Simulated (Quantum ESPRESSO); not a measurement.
**Magnetic state of MnPd from several starts**

A self-consistent run ends on one state, which hangs on the start. Several orders of MnPd are started in Quantum ESPRESSO and their energies compared.

Program: Quantum ESPRESSO 7.5. Level of theory: PBE; plane waves with GBRV 1.5 PBE potentials, no spin-orbit coupling. Results are calculated unless marked as measured.

### Step 1. Starting point

Symmetry: P4/mmm, No. 123, tetragonal system. The conventional cell has a = 2.877 Å, b = 2.877 Å, c = 3.585 Å, α = 90.00°, β = 90.00°, γ = 90.00°. Nearest to Mn lie 8 Pd at 2.71 Å and 4 Mn at 2.88 Å. Pd has 8 Mn at 2.71 Å and 4 Pd at 2.88 Å nearest. Farther neighbours are not listed.

The cell comes from the Crystallography Open Database.

### Step 2. Run 1 (ferro +)

The signs are those of the starting moments on the seeded atoms, the atoms that are given a moment.

pw.in

```
&CONTROL
  calculation = 'scf'
  prefix = 'pwscf'
  outdir = './tmp'
  pseudo_dir = './pseudo'
  disk_io = 'nowf'
/
&SYSTEM
  ibrav = 0
  celldm(1) = 8
  nat = 2
  ntyp = 2
  ecutwfc = 40
  ecutrho = 280
  nbnd = 24
  occupations = 'smearing'
  smearing = 'fd'
  degauss = 0.00367493
  nspin = 2
  starting_magnetization(1) = 0.2333
  starting_magnetization(2) = 0
/
&ELECTRONS
  conv_thr = 4d-09
  electron_maxstep = 150
  mixing_beta = 0.3
/
ATOMIC_SPECIES
Mn     54.9380 mn_pbe_v1.5.uspp.F.UPF
Pd    106.4200 pd_pbe_v1.4.uspp.F.UPF
CELL_PARAMETERS alat
   0.6795927575685    0.0000000000000    0.0000000000000
   0.0000000000000    0.6795927575685    0.0000000000000
   0.0000000000000    0.0000000000000    0.8468335195979
ATOMIC_POSITIONS crystal
Mn      0.0000000000    0.0000000000    0.0000000000
Pd      0.5000000000    0.5000000000    0.5000000000
K_POINTS automatic
10 10 10 0 0 0
```

Command:

```console
$ OMP_NUM_THREADS=1 mpirun -n 4 pw.x -nk 4 -in pw.in > pw.out
```

What it wrote:

```text
Program PWSCF v.7.5 starts

     Message from routine setup:
     using ibrav=0 with symmetry is DISCOURAGED, use correct ibrav instead

     K-points division:     npool     =       4
     Subspace diagonalization in iterative solution of the eigenvalue problem:

     G-vector sticks info
     --------------------
     sticks:   dense  smooth     PW     G-vecs:    dense   smooth      PW
     Sum         665     373    121                15821     6855    1263

     Using Slab Decomposition

     bravais-lattice index     =            0
     lattice parameter (alat)  =       8.0000  a.u.
     unit-cell volume          =     200.2468 (a.u.)^3
     number of atoms/cell      =            2
     number of atomic types    =            2
     number of electrons       =        31.00
     number of Kohn-Sham states=           24
     kinetic-energy cutoff     =      40.0000  Ry
     charge density cutoff     =     280.0000  Ry
     scf convergence threshold =      4.0E-09
     mixing beta               =       0.3000
     number of iterations used =            8  plain     mixing
     Exchange-correlation=  SLA  PW   PBX  PBC
                           (   1   4   3   4   0   0   0)

     celldm(1)=   8.000000  celldm(2)=   0.000000  celldm(3)=   0.000000
     celldm(4)=   0.000000  celldm(5)=   0.000000  celldm(6)=   0.000000

     crystal axes: (cart. coord. in units of alat)
               a(1) = (   0.679593   0.000000   0.000000 )
               a(2) = (   0.000000   0.679593   0.000000 )
               a(3) = (   0.000000   0.000000   0.846834 )

     reciprocal axes: (cart. coord. in units 2 pi/alat)
               b(1) = (  1.471469  0.000000  0.000000 )
               b(2) = (  0.000000  1.471469  0.000000 )
               b(3) = (  0.000000  0.000000  1.180870 )

     PseudoPot. # 1 for Mn read from file:
     mn_pbe_v1.5.uspp.F.UPF
     Pseudo is Ultrasoft + core correction, Zval = 15.0
     Generated by new atomic code, or converted to UPF format
     Using radial grid of  859 points,  6 beta functions with:
                l(1) =   0
                l(2) =   0
                l(3) =   1
                l(4) =   1
                l(5) =   2
                l(6) =   2
     Q(r) pseudized with  8 coefficients,  rinner =    0.950   0.950   0.950
                                                       0.950   0.950

     PseudoPot. # 2 for Pd read from file:
     pd_pbe_v1.4.uspp.F.UPF
     Pseudo is Ultrasoft + core correction, Zval = 16.0
     Generated by new atomic code, or converted to UPF format
     Using radial grid of  887 points,  6 beta functions with:
                l(1) =   0
                l(2) =   0
                l(3) =   1
                l(4) =   1
                l(5) =   2
                l(6) =   2
     Q(r) pseudized with  8 coefficients,  rinner =    1.130   1.130   1.130
                                                       1.130   1.130

     atomic species   valence    mass     pseudopotential
     Mn               15.00    54.93800     Mn( 1.00)
     Pd               16.00   106.42000     Pd( 1.00)

     Starting magnetic structure
     atomic species   magnetization
     Mn              0.233
     Pd              0.000

     16 Sym. Ops., with inversion, found

   Cartesian axes

     site n.     atom                  positions (alat units)
         1        Mn     tau(   1) = (   0.0000000   0.0000000   0.0000000  )
         2        Pd     tau(   2) = (   0.3397964   0.3397964   0.4234168  )

     number of k points=   126  Fermi-Dirac smearing, width (Ry)=  0.0037

     Number of k-points >= 100: set verbosity='high' to print them.

     Dense  grid:    15821 G-vectors     FFT dimensions: (  30,  30,  40)

     Smooth grid:     6855 G-vectors     FFT dimensions: (  24,  24,  27)

     Check: negative core charge=   -0.000035
     Generating pointlists ...
     new r_m :   0.2642 (alat units)  2.1136 (a.u.) for type    1
     new r_m :   0.2642 (alat units)  2.1136 (a.u.) for type    2

     Initial potential from superposition of free atoms

     starting charge      29.9999, renormalised to      31.0000

     negative rho (up, down):  4.085E-02 4.092E-02
     Starting wfcs are   25 randomized atomic wfcs

     Self-consistent Calculation

     iteration #  1     ecut=    40.00 Ry     beta= 0.30
     Davidson diagonalization with overlap
     ethr =  1.00E-02,  avg # of iterations =  4.2

     negative rho (up, down):  4.033E-02 4.041E-02

     total energy              =    -408.92149242 Ry
     estimated scf accuracy    <       4.05250945 Ry

     total magnetization       =     2.55 Bohr mag/cell
     absolute magnetization    =     2.73 Bohr mag/cell

     iteration #  2     ecut=    40.00 Ry     beta= 0.30
     Davidson diagonalization with overlap
     ethr =  1.00E-02,  avg # of iterations =  2.0

     negative rho (up, down):  4.092E-02 4.098E-02

     total energy              =    -409.42088522 Ry
     estimated scf accuracy    <       3.67129661 Ry

     total magnetization       =     2.62 Bohr mag/cell
     absolute magnetization    =     2.66 Bohr mag/cell

     iteration #  3     ecut=    40.00 Ry     beta= 0.30
     Davidson diagonalization with overlap
     ethr =  1.00E-02,  avg # of iterations =  1.2

     negative rho (up, down):  4.110E-02 4.096E-02

     total energy              =    -409.90643078 Ry
     estimated scf accuracy    <       0.12440391 Ry

     total magnetization       =     4.10 Bohr mag/cell
     absolute magnetization    =     4.13 Bohr mag/cell

     [... further iterations left out ...]

     iteration # 10     ecut=    40.00 Ry     beta= 0.30
     Davidson diagonalization with overlap
     ethr =  5.10E-08,  avg # of iterations =  1.8

     negative rho (up, down):  4.184E-02 4.145E-02

     total energy              =    -409.93763041 Ry
     estimated scf accuracy    <       0.00000406 Ry

     total magnetization       =     4.35 Bohr mag/cell
     absolute magnetization    =     4.45 Bohr mag/cell

     iteration # 11     ecut=    40.00 Ry     beta= 0.30
     Davidson diagonalization with overlap
     ethr =  1.31E-08,  avg # of iterations =  1.0

     negative rho (up, down):  4.184E-02 4.145E-02

     total energy              =    -409.93763090 Ry
     estimated scf accuracy    <       0.00000013 Ry

     total magnetization       =     4.35 Bohr mag/cell
     absolute magnetization    =     4.45 Bohr mag/cell

     iteration # 12     ecut=    40.00 Ry     beta= 0.30
     Davidson diagonalization with overlap
     ethr =  4.24E-10,  avg # of iterations =  2.0

     negative rho (up, down):  4.184E-02 4.145E-02

     total energy              =    -409.93763093 Ry
     estimated scf accuracy    <       0.00000003 Ry

     total magnetization       =     4.35 Bohr mag/cell
     absolute magnetization    =     4.45 Bohr mag/cell

     iteration # 13     ecut=    40.00 Ry     beta= 0.30
     Davidson diagonalization with overlap
     ethr =  9.72E-11,  avg # of iterations =  1.2

     negative rho (up, down):  4.184E-02 4.145E-02

     Magnetic moment per site  (integrated on atomic sphere of radius R)
     atom   1 (R=0.264)  charge= 13.5416  magn=  3.8917
     atom   2 (R=0.264)  charge= 14.3940  magn=  0.3577

     End of self-consistent calculation

     Number of k-points >= 100: set verbosity='high' to print the bands.

     the Fermi energy is    16.8970 ev

!    total energy              =    -409.93763095 Ry
     estimated scf accuracy    <          1.6E-09 Ry
     smearing contrib. (-TS)   =      -0.00049259 Ry
     internal energy E=F+TS    =    -409.93713835 Ry

     The total energy is F=E-TS. E is the sum of the following terms:
     one-electron contribution =    -146.10887141 Ry
     hartree contribution      =      93.25066456 Ry
     xc contribution           =     -58.06654639 Ry
     ewald contribution        =    -299.01238511 Ry

     total magnetization       =     4.35 Bohr mag/cell
     absolute magnetization    =     4.45 Bohr mag/cell

     convergence has been achieved in  13 iterations

=------------------------------------------------------------------------------=
   JOB DONE.
=------------------------------------------------------------------------------=
```

It took 29 s on 4 MPI ranks of Intel Xeon Platinum 8259CL at 2.50GHz (Skylake/Cascade Lake), shared host; peak memory 0.38 GiB.

Spin moment in the atom's sphere by atom:

| atom | spin moment in the atom's sphere (μB) |
| --- | --- |
| Mn1 | 3.89 |
| Pd2 | 0.36 |

This step gave:

```
smearing term TS       : 0.006702 eV
magnetization          : 4.347 μB
absolute magnetization : 4.454 μB
final state            : ferromagnetic
```

Spin density in the ac plane at fractional y = 0.000, with atoms of Mn within 0.2 Å of it.

Values in e/Å³, 17 rows by 15 columns, each cell a mean:
```
5.8 4.9 2.7 1.0 0.4 0.2 0.1 0.0 0.0 0.1 0.2 0.4 1.0 2.7 4.9
3.4 2.6 1.3 0.6 0.3 0.1 0.1 0.0 0.0 0.1 0.1 0.3 0.6 1.3 2.6
1.2 1.0 0.6 0.3 0.1 0.1 0.0 0.0 0.0 0.0 0.1 0.1 0.3 0.6 1.0
0.4 0.3 0.2 0.1 0.1 0.0 0.0 0.0 0.0 0.0 0.0 0.1 0.1 0.2 0.3
0.1 0.1 0.1 0.1 0.0 0.0 0.0 0.0 0.0 0.0 0.0 0.0 0.1 0.1 0.1
0.0 0.0 0.0 0.0 0.0 0.0 0.0 0.0 0.0 0.0 0.0 0.0 0.0 0.0 0.0
0.0 0.0 0.0 0.0 0.0 0.0 0.0 0.0 0.0 0.0 0.0 0.0 0.0 0.0 0.0
0.0 0.0 0.0 0.0 0.0 0.0 0.0 0.0 0.0 0.0 0.0 0.0 0.0 0.0 0.0
0.0 0.0 0.0 0.0 0.0 0.0 0.0 0.0 0.0 0.0 0.0 0.0 0.0 0.0 0.0
0.0 0.0 0.0 0.0 0.0 0.0 0.0 0.0 0.0 0.0 0.0 0.0 0.0 0.0 0.0
0.0 0.0 0.0 0.0 0.0 0.0 0.0 0.0 0.0 0.0 0.0 0.0 0.0 0.0 0.0
0.1 0.1 0.1 0.0 0.0 0.0 0.0 0.0 0.0 0.0 0.0 0.0 0.0 0.1 0.1
0.3 0.3 0.2 0.1 0.1 0.0 0.0 0.0 0.0 0.0 0.0 0.1 0.1 0.2 0.3
1.0 0.8 0.5 0.3 0.1 0.1 0.0 0.0 0.0 0.0 0.1 0.1 0.3 0.5 0.8
3.0 2.3 1.2 0.6 0.2 0.1 0.1 0.0 0.0 0.1 0.1 0.2 0.6 1.2 2.3
5.5 4.6 2.5 1.0 0.4 0.2 0.1 0.0 0.0 0.1 0.2 0.4 1.0 2.5 4.6
5.9 5.8 3.5 1.3 0.5 0.2 0.1 0.1 0.1 0.1 0.2 0.5 1.3 3.5 5.8
```
Columns run along a (2.9 Å), rows up along c (3.6 Å). Atoms in or near the plane, at fractional coordinates: Mn at (0.00, 0.00).

Valence density in the ac plane at fractional y = 0.000, with atoms of Mn within 0.2 Å of it. It is the smooth field of the valence electrons, not physical close to the nuclei.

Ten steps, logarithmic in the rise over the least value, from '_' (0 e/Å³) to '@' (20 e/Å³):
```
@@@@%%**--..________..--**%%@@
@@@@##++::..________..::++##@@
##**++--::..________..::--++**
====--::..____________..::--==
::::....________________....::
....________________________..
______________________________
______________________________
______________....____________
____________........__________
______________....____________
______________________________
______________________________
....________________________..
::::....________________....::
====--::..____________..::--==
##**++--::..________..::--++**
@@@@##++::..________..::++##@@
@@@@%%**--..________..--**%%@@
##@@@@**--..________..--**@@@@
```
Columns run along a (2.9 Å), rows up along c (3.6 Å). Atoms in or near the plane, at fractional coordinates: Mn at (0.00, 0.00).

### Step 3. Run 2, typed as antiferro q=(0,1/2,0) +−

This order needs a doubled cell of 4 atoms. The wavevector q is in fractions of the reciprocal vectors of the crystal's primitive cell, as the cells of these inputs are built from it; moments change sign between cells as cos(2π q·R).

pw.in

```
&CONTROL
  calculation = 'scf'
  prefix = 'pwscf'
  outdir = './tmp'
  pseudo_dir = './pseudo'
  disk_io = 'nowf'
/
&SYSTEM
  ibrav = 0
  celldm(1) = 8
  nat = 4
  ntyp = 3
  ecutwfc = 40
  ecutrho = 280
  nbnd = 41
  occupations = 'smearing'
  smearing = 'fd'
  degauss = 0.00367493
  nspin = 2
  starting_magnetization(1) = 0.2333
  starting_magnetization(2) = -0.2333
  starting_magnetization(3) = 0
/
&ELECTRONS
  conv_thr = 8d-09
  electron_maxstep = 150
  mixing_beta = 0.3
/
ATOMIC_SPECIES
Mn1    54.9380 mn_pbe_v1.5.uspp.F.UPF
Mn2    54.9380 mn_pbe_v1.5.uspp.F.UPF
Pd    106.4200 pd_pbe_v1.4.uspp.F.UPF
CELL_PARAMETERS alat
   0.6795927575685    0.0000000000000    0.0000000000000
   0.0000000000000    1.3591855151371    0.0000000000000
   0.0000000000000    0.0000000000000    0.8468335195979
ATOMIC_POSITIONS crystal
Mn1     0.0000000000    0.0000000000    0.0000000000
Mn2     0.0000000000    0.5000000000    0.0000000000
Pd      0.5000000000    0.2500000000    0.5000000000
Pd      0.5000000000    0.7500000000    0.5000000000
K_POINTS automatic
10 5 10 0 0 0
```

What it wrote:

```text
[banner, memory and clock lines left out]
Program PWSCF v.7.5 starts

     Message from routine setup:
     using ibrav=0 with symmetry is DISCOURAGED, use correct ibrav instead

     bravais-lattice index     =            0
     lattice parameter (alat)  =       8.0000  a.u.
     unit-cell volume          =     400.4935 (a.u.)^3
     number of atoms/cell      =            4
     number of atomic types    =            3
     number of electrons       =        62.00
     number of Kohn-Sham states=           41
     kinetic-energy cutoff     =      40.0000  Ry
     charge density cutoff     =     280.0000  Ry
     scf convergence threshold =      8.0E-09
     mixing beta               =       0.3000
     number of iterations used =            8  plain     mixing
     Exchange-correlation=  SLA  PW   PBX  PBC
                           (   1   4   3   4   0   0   0)

     celldm(1)=   8.000000  celldm(2)=   0.000000  celldm(3)=   0.000000
     celldm(4)=   0.000000  celldm(5)=   0.000000  celldm(6)=   0.000000

     crystal axes: (cart. coord. in units of alat)
               a(1) = (   0.679593   0.000000   0.000000 )
               a(2) = (   0.000000   1.359186   0.000000 )
               a(3) = (   0.000000   0.000000   0.846834 )

     reciprocal axes: (cart. coord. in units 2 pi/alat)
               b(1) = (  1.471469  0.000000  0.000000 )
               b(2) = (  0.000000  0.735735  0.000000 )
               b(3) = (  0.000000  0.000000  1.180870 )

     PseudoPot. # 1 for Mn read from file:
     mn_pbe_v1.5.uspp.F.UPF
     Pseudo is Ultrasoft + core correction, Zval = 15.0

     PseudoPot. # 2 for Mn read from file:
     mn_pbe_v1.5.uspp.F.UPF
     Pseudo is Ultrasoft + core correction, Zval = 15.0

     PseudoPot. # 3 for Pd read from file:
     pd_pbe_v1.4.uspp.F.UPF
     Pseudo is Ultrasoft + core correction, Zval = 16.0

     atomic species   valence    mass     pseudopotential
     Mn1              15.00    54.93800     Mn( 1.00)
     Mn2              15.00    54.93800     Mn( 1.00)
     Pd               16.00   106.42000     Pd( 1.00)

     Starting magnetic structure
     atomic species   magnetization
     Mn1             0.233
     Mn2            -0.233
     Pd              0.000

      8 Sym. Ops., with inversion, found

   Cartesian axes

     site n.     atom                  positions (alat units)
         1        Mn1    tau(   1) = (   0.0000000   0.0000000   0.0000000  )
         2        Mn2    tau(   2) = (   0.0000000   0.6795928   0.0000000  )
         3        Pd     tau(   3) = (   0.3397964   0.3397964   0.4234168  )
         4        Pd     tau(   4) = (   0.3397964   1.0193891   0.4234168  )

     number of k points=   108  Fermi-Dirac smearing, width (Ry)=  0.0037

     Number of k-points >= 100: set verbosity='high' to print them.

     Dense  grid:    31645 G-vectors     FFT dimensions: (  30,  60,  40)

     Smooth grid:    13657 G-vectors     FFT dimensions: (  24,  45,  27)

     Check: negative core charge=   -0.000035
     Generating pointlists ...
     new r_m :   0.2642 (alat units)  2.1136 (a.u.) for type    1
     new r_m :   0.2642 (alat units)  2.1136 (a.u.) for type    2
     new r_m :   0.2642 (alat units)  2.1136 (a.u.) for type    3

     Initial potential from superposition of free atoms

     starting charge      59.9998, renormalised to      62.0000

     negative rho (up, down):  8.177E-02 8.177E-02
     Starting wfcs are   50 randomized atomic wfcs

     Self-consistent Calculation

     iteration #  1     ecut=    40.00 Ry     beta= 0.30
     Davidson diagonalization with overlap
     ethr =  1.00E-02,  avg # of iterations =  2.1

     negative rho (up, down):  8.076E-02 8.075E-02

     total energy              =    -818.05702283 Ry
     estimated scf accuracy    <       7.64275398 Ry

     total magnetization       =    -0.00 Bohr mag/cell
     absolute magnetization    =     5.71 Bohr mag/cell

     iteration #  2     ecut=    40.00 Ry     beta= 0.30
     Davidson diagonalization with overlap
     ethr =  1.00E-02,  avg # of iterations =  2.0

     negative rho (up, down):  8.188E-02 8.188E-02

     total energy              =    -818.94157544 Ry
     estimated scf accuracy    <       6.76683338 Ry

     total magnetization       =     0.00 Bohr mag/cell
     absolute magnetization    =     5.42 Bohr mag/cell

     [... further iterations left out ...]

     iteration # 13     ecut=    40.00 Ry     beta= 0.30
     Davidson diagonalization with overlap
     ethr =  1.19E-10,  avg # of iterations =  2.4

     negative rho (up, down):  8.326E-02 8.326E-02

     total energy              =    -819.89299012 Ry
     estimated scf accuracy    <       0.00000001 Ry

     total magnetization       =    -0.00 Bohr mag/cell
     absolute magnetization    =     8.28 Bohr mag/cell

     iteration # 14     ecut=    40.00 Ry     beta= 0.30
     Davidson diagonalization with overlap
     ethr =  1.88E-11,  avg # of iterations =  2.0

     negative rho (up, down):  8.326E-02 8.326E-02

     Magnetic moment per site  (integrated on atomic sphere of radius R)
     atom   1 (R=0.264)  charge= 13.5423  magn=  3.8557
     atom   2 (R=0.264)  charge= 13.5423  magn= -3.8557
     atom   3 (R=0.264)  charge= 14.3924  magn=  0.0000
     atom   4 (R=0.264)  charge= 14.3924  magn=  0.0000

     End of self-consistent calculation

     Number of k-points >= 100: set verbosity='high' to print the bands.

     the Fermi energy is    16.8346 ev

!    total energy              =    -819.89299013 Ry
     estimated scf accuracy    <          1.4E-09 Ry
     smearing contrib. (-TS)   =      -0.00120025 Ry
     internal energy E=F+TS    =    -819.89178988 Ry

     The total energy is F=E-TS. E is the sum of the following terms:
     one-electron contribution =    -292.14254703 Ry
     hartree contribution      =     186.36951248 Ry
     xc contribution           =    -116.09398510 Ry
     ewald contribution        =    -598.02477022 Ry

     total magnetization       =    -0.00 Bohr mag/cell
     absolute magnetization    =     8.28 Bohr mag/cell

     convergence has been achieved in  14 iterations
```

The job ended after 81 s (4 MPI ranks; peak memory 0.64 GiB; 5.4 min of CPU time).

Spin moment in the atom's sphere by atom:

| atom | spin moment in the atom's sphere (μB) |
| --- | --- |
| Mn1 | 3.86 |
| Mn2 | -3.86 |
| Pd3 | 0.00 |
| Pd4 | 0.00 |

This step gave:

```yaml
smearing_term_ts: 0.01633 eV
magnetization: 0 μB
absolute_magnetization: 8.284 μB
final_state: antiferromagnetic
```

Spin density in the bc plane at fractional x = 0.000, with atoms of Mn within 0.2 Å of it.

Ten even steps from '0' (-5.5 e/Å³) to '9' (5.5 e/Å³), each cell a mean:
```
8655444213445557
5555444444445555
5555444444445555
5544554444554455
5444555445554445
5555544444444555
5555444444445555
6555444334445556
9755444102445558
```
Columns run along b (5.8 Å), rows up along c (3.6 Å). Atoms in or near the plane, at fractional coordinates: Mn at (0.00, 0.00), Mn at (0.50, 0.00).

Valence density in the bc plane at fractional x = 0.000, with atoms of Mn within 0.2 Å of it. It is the smooth field of the valence electrons, not physical close to the nuclei.

Ten steps, logarithmic in the rise over the least value, from '0' (0 e/Å³) to '9' (15 e/Å³), each cell a mean:
```
9831015998310159
6410012564100125
1100000111000001
0001100000011000
0001100000011000
0000100000001000
3210001232100012
8620014786200147
9841026998410269
```
Columns run along b (5.8 Å), rows up along c (3.6 Å). Atoms in or near the plane, at fractional coordinates: Mn at (0.00, 0.00), Mn at (0.50, 0.00).

(Continued in part 2 of 2.)

[Logs and program files are shortened in this print: banners, set-up blocks, solver, clock and traceback lines can be left out without a mark of their own.]

[Logs are printed without paths, hosts, clocks, repeated set-up lines and the standing remarks that a program may print on its own settings, such as how far it seeks lower states.]

[Hosts, paths, dates, database ids (printed as entryN), source tags and the programs' standing remarks are cut or masked in the printed files.]

[Where a cell is said to come from a database of computed structures, the database is the Materials Project.]
